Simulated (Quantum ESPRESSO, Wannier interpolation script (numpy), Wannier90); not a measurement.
# Rh: Hall response under strain, part 2 of 2

Aim: follow the Hall conductivities of Rh as the cell is strained.

Quantum ESPRESSO and Wannier90; PBE, plane waves, spinors with spin–orbit coupling; Wannier interpolation.

So far. Step 6 (Sums over the zone): On the meshes from coarse to fine the spin Hall component z:xy at 300 K reads 1007, 1015 and 1016 (hbar/e) S/cm. The last step changes it by under 1 %, so at the Fermi energy the sum has settled for this model. Step 7 (Self-consistent run, Quantum ESPRESSO): The run, held to time reversal, converged; its Fermi energy lies at 22.81 eV on this program's zero.

The database entry behind the starting cell differs from later determinations by our own check (an axis about 0.2 % short against later determinations), so it need not match the best structure at ambient conditions.

### Step 9. Interpolation on dense meshes

Level of this step: Wannier interpolation of PBE plane-wave DFT on spinors with spin-orbit coupling, PseudoDojo norm-conserving fully relativistic potentials; rigid bands, intrinsic parts (Wannier interpolation script (numpy)).

The same sums are made on Wannier90's model.

berry.in

```
seed = w
model = wannier90
reduce_mesh = true
fermi_energy = 22.81241
temperature = 300
threads = 4
electrons = 9
meshes = 36 36 36  78 78 78  114 114 114
outer_window = 14.64 66.2
frozen_window = 14.64 25.81
l_leaves_out = 2  # p shells of the metals
broadening = 0.2
```

The run is started by

```
$ python berry.py berry.in
```

Output:

```text
Wannier interpolation of Berry-phase quantities

 bands 38, functions 18, k-points 216 (6 6 6), neighbours 12
 states in the outer window: 32 to 36; frozen: 10 to 12
 subspace: Omega_I = 13.7487 A^2 [...]; least singular value of the projections 1.25e-01; [...]; share on the trial orbitals 0.9936
 total spread 22.2993 A^2
   n      centre (A)                     spread (A^2)
   1    0.0000    0.0000    0.0000     1.6504
   2    0.0000    0.0000    0.0000     1.6504
   3    0.0000    0.0000    0.0000     1.9896
   4    0.0000    0.0000    0.0000     1.9896
   5    0.0000    0.0000    0.0000     1.9819
   6    0.0000    0.0000    0.0000     1.9819
[...]
sums are averaged over 32 operations of the point group (16 with time reversal)
 Fermi level of the model for 9 electrons at 300 K: 22.8519 eV (+40 meV from the typed one)
 model ready after 4 s

 anomalous Hall conductivity at the Fermi level (S/cm)
   mesh            T = 0: yz          zx          xy    |  T: yz          zx          xy       seconds   points summed
   36   36   36          0.0         0.0         0.0  |         0.0         0.0         0.0       5.6     46656
   78   78   78          0.0         0.0         0.0  |         0.0         0.0         0.0       5.1     42336
  114  114  114          0.0         0.0         0.0  |         0.0         0.0         0.0      14.2    118800
 mesh 36 36 36: spin Hall z:xy x:yz y:zx    1139.1     973.3    1005.0; orbital    4433.9    3737.1    3000.0; Nernst   0.000   0.000   0.000
 mesh 78 78 78: spin Hall z:xy x:yz y:zx    1146.0    1010.1    1041.2; orbital    4426.9    3741.6    3008.9; Nernst   0.000   0.000   0.000
 mesh 114 114 114: spin Hall z:xy x:yz y:zx    1151.5    1003.4    1036.8; orbital    4418.9    3737.5    3017.1; Nernst   0.000   0.000   0.000
 largest part removed by the averaging on the shifted mesh 36 36 36 (noise of model and mesh): ahc 0, shc 91, ohc 99

 at the Fermi level, T = 300 K: states below 9.000, density of states 1.299 /eV a cell
[...]
plasma energies xx yy zz (eV):    9.838    9.838    9.667
[...]
spin Hall conductivity ((hbar/e) S/cm); rows current, columns field
   x         0.0        0.0        0.0
             0.0        0.0     1003.4
             0.0    -1036.8        0.0
   y         0.0        0.0    -1003.4
             0.0        0.0        0.0
          1036.8        0.0        0.0
   z         0.0     1151.5        0.0
         -1151.5        0.0        0.0
             0.0        0.0        0.0
 orbital (atom-centred) Hall conductivity ((hbar/e) S/cm); rows current, columns field
   x         0.0        0.0        0.0
             0.0        0.0     3737.5
             0.0    -3017.1        0.0
   y         0.0        0.0    -3737.5
             0.0        0.0        0.0
          3017.1        0.0        0.0
   z         0.0     4418.9        0.0
         -4418.9        0.0        0.0
             0.0        0.0        0.0
[...]
done after 29 s
```

It took 30 s on 4 threads of Arm Neoverse V2, shared host; peak memory 0.33 GiB; 1.9 min of CPU time.

Counting electrons on the dense mesh moves the Fermi energy by +40 meV from the typed one; the mesh and smearing of the self-consistent run and the miss of the model all enter. All sums of the script use the moved value.

The model follows the run's bands within 1.5 eV of the Fermi energy to 18 meV r.m.s. and 77 meV at worst, inside the 50 and 400 meV that were set as limits.

On the meshes from coarse to fine the spin Hall component z:xy at 300 K reads 1139, 1146 and 1152 (hbar/e) S/cm. The last step changes it by under 1 %, so at the Fermi energy the sum has settled for this model.

### Step 10. The other members

The remaining members follow the same steps, on meshes that follow the cell. Their meshes and the values on the three meshes of the zone sum are listed; a run whose values don't stand shows the reason.

| run | SCF mesh | Wannier mesh | finest sum | spin Hall value on the three meshes |
| --- | --- | --- | --- | --- |
| axial strain -0.020 | 9×9×9 | 6×6×6 | 114×114×114 | 1041, 1048, 1060 |
| axial strain +0.020 | 9×9×9 | 6×6×6 | 114×114×114 | 962, 988, 997 |
| axial strain +0.040 | 9×9×9 | 6×6×6 | 114×114×114 | 958, 1005, 995 |

### Step 11. Trends

| run | spin Hall conductivity ((hbar/e) S/cm) | miss along the path near the Fermi energy, r.m.s. (eV) |
| --- | --- | --- |
| unstrained | 1016 | 0.0163 |
| axial strain -0.040 | 1152 | 0.0176 |
| axial strain -0.020 | 1060 | 0.025 |
| axial strain +0.020 | 997 | 0.0182 |
| axial strain +0.040 | 995 | 0.0153 |

The runs together, line z:xy. Table of spin Hall conductivity, z:xy by shift of the Fermi energy, zero at the neutral filling; values in (hbar/e) S/cm:

| shift of the Fermi energy (eV) | unstrained | axial strain -0.040 | axial strain -0.020 | axial strain +0.020 | axial strain +0.040 |
| --- | --- | --- | --- | --- | --- |
| -1.4 | -145 | -91.1 | -96.0 | -210 | -278 |
| -1.2 | -173 | 10.00 | -32.5 | -383 | -476 |
| -1.0 | -206 | 86.1 | 16.6 | -404 | -534 |
| -0.8 | 19.1 | 169 | 103 | -102 | -223 |
| -0.6 | 173 | 268 | 213 | 74.0 | -17.2 |
| -0.4 | 333 | 440 | 372 | 275 | 212 |
| -0.2 | 570 | 708 | 611 | 561 | 528 |
| 0.0 | 1016 | 1152 | 1061 | 997 | 995 |
| 0.2 | 1473 | 1592 | 1519 | 1367 | 1245 |
| 0.4 | 1372 | 1594 | 1512 | 1295 | 1214 |
| 0.6 | 1213 | 1222 | 1265 | 1113 | 989 |
| 0.8 | 802 | 980 | 857 | 771 | 757 |
| 1.0 | 467 | 542 | 501 | 445 | 424 |
| 1.2 | 296 | 321 | 308 | 294 | 287 |
| 1.4 | 239 | 255 | 247 | 240 | 238 |

The three components z:xy, x:yz and y:zx, in (ħ/e) S/cm:

| run | z:xy | x:yz | y:zx |
| --- | --- | --- | --- |
| unstrained | 1016 | 1016 | 1016 |
| axial strain -0.040 | 1152 | 1003 | 1037 |
| axial strain -0.020 | 1060 | 1003 | 1028 |
| axial strain +0.020 | 997 | 1060 | 1032 |
| axial strain +0.040 | 995 | 1128 | 1103 |

### Step 12. A law for the trend

If no state crosses the Fermi energy abruptly, the value should move smoothly with the strain ε, and a parabola σ = c0 + c1 ε + c2 ε² should hold the slope and its change. Runs flagged as in doubt, or whose last mesh step exceeds 10 %, are not used. The run “axial strain -0.020” is left out of the fit.

| ε | computed ((hbar/e) S/cm) | fit | residual |
| --- | --- | --- | --- |
| -0.040 | 1152 | 1152 | 0 |
| 0.000 | 1016 | 1019 | -3 |
| 0.020 | 997 | 994 | 3 |
| 0.040 | 995 | 997 | -2 |

Least squares gives c0 = 1019, c1 = -1941 and c2 = 34600 (hbar/e) S/cm, with an r.m.s. residual of 2.3. At ε = -0.020 the fit gives (1019) + (-1941) × (-0.020) + (34600) × (-0.020)² = 1072, and the run left out has 1060.

### Step 13. Summary of results

| Quantity | Value |
| --- | --- |
| spin Hall conductivity z:xy, unstrained | 1016 (hbar/e) S/cm |
| spin Hall conductivity z:xy, axial strain -0.040 | 1152 (hbar/e) S/cm |
| spin Hall conductivity z:xy, axial strain -0.020 | 1060 (hbar/e) S/cm |
| spin Hall conductivity z:xy, axial strain +0.020 | 997 (hbar/e) S/cm |
| spin Hall conductivity z:xy, axial strain +0.040 | 995 (hbar/e) S/cm |

What this shows: The component that moves most, z:xy, spans 995 to 1152 (ħ/e) S/cm over the 5 runs whose values stand. The fit misses the run left out by 12 (hbar/e) S/cm, against a spread of 157 over the series. All runs share the errors of the recipe, which such a test can't show. Axial strain changes the main axis by the stated share at fixed volume. Only the intrinsic part is computed; wherever there are carriers, scattering adds side-jump and skew parts of either sign.

[Logs and program files are shortened in this print: banners, set-up blocks, solver, clock and traceback lines can be left out without a mark of their own.]

[Logs are printed without paths, hosts, clocks, repeated set-up lines and the standing remarks that a program may print on its own settings, such as how far it seeks lower states.]

[Hosts, paths, dates, database ids (printed as entryN), source tags and the programs' standing remarks are cut or masked in the printed files.]

[Where a cell is said to come from a database of computed structures, the database is the Materials Project.]

[Lattice constants of own cells that a recipe calls measured were typed without a cited source.]

[This study's Quantum ESPRESSO runs used version 7.5.]
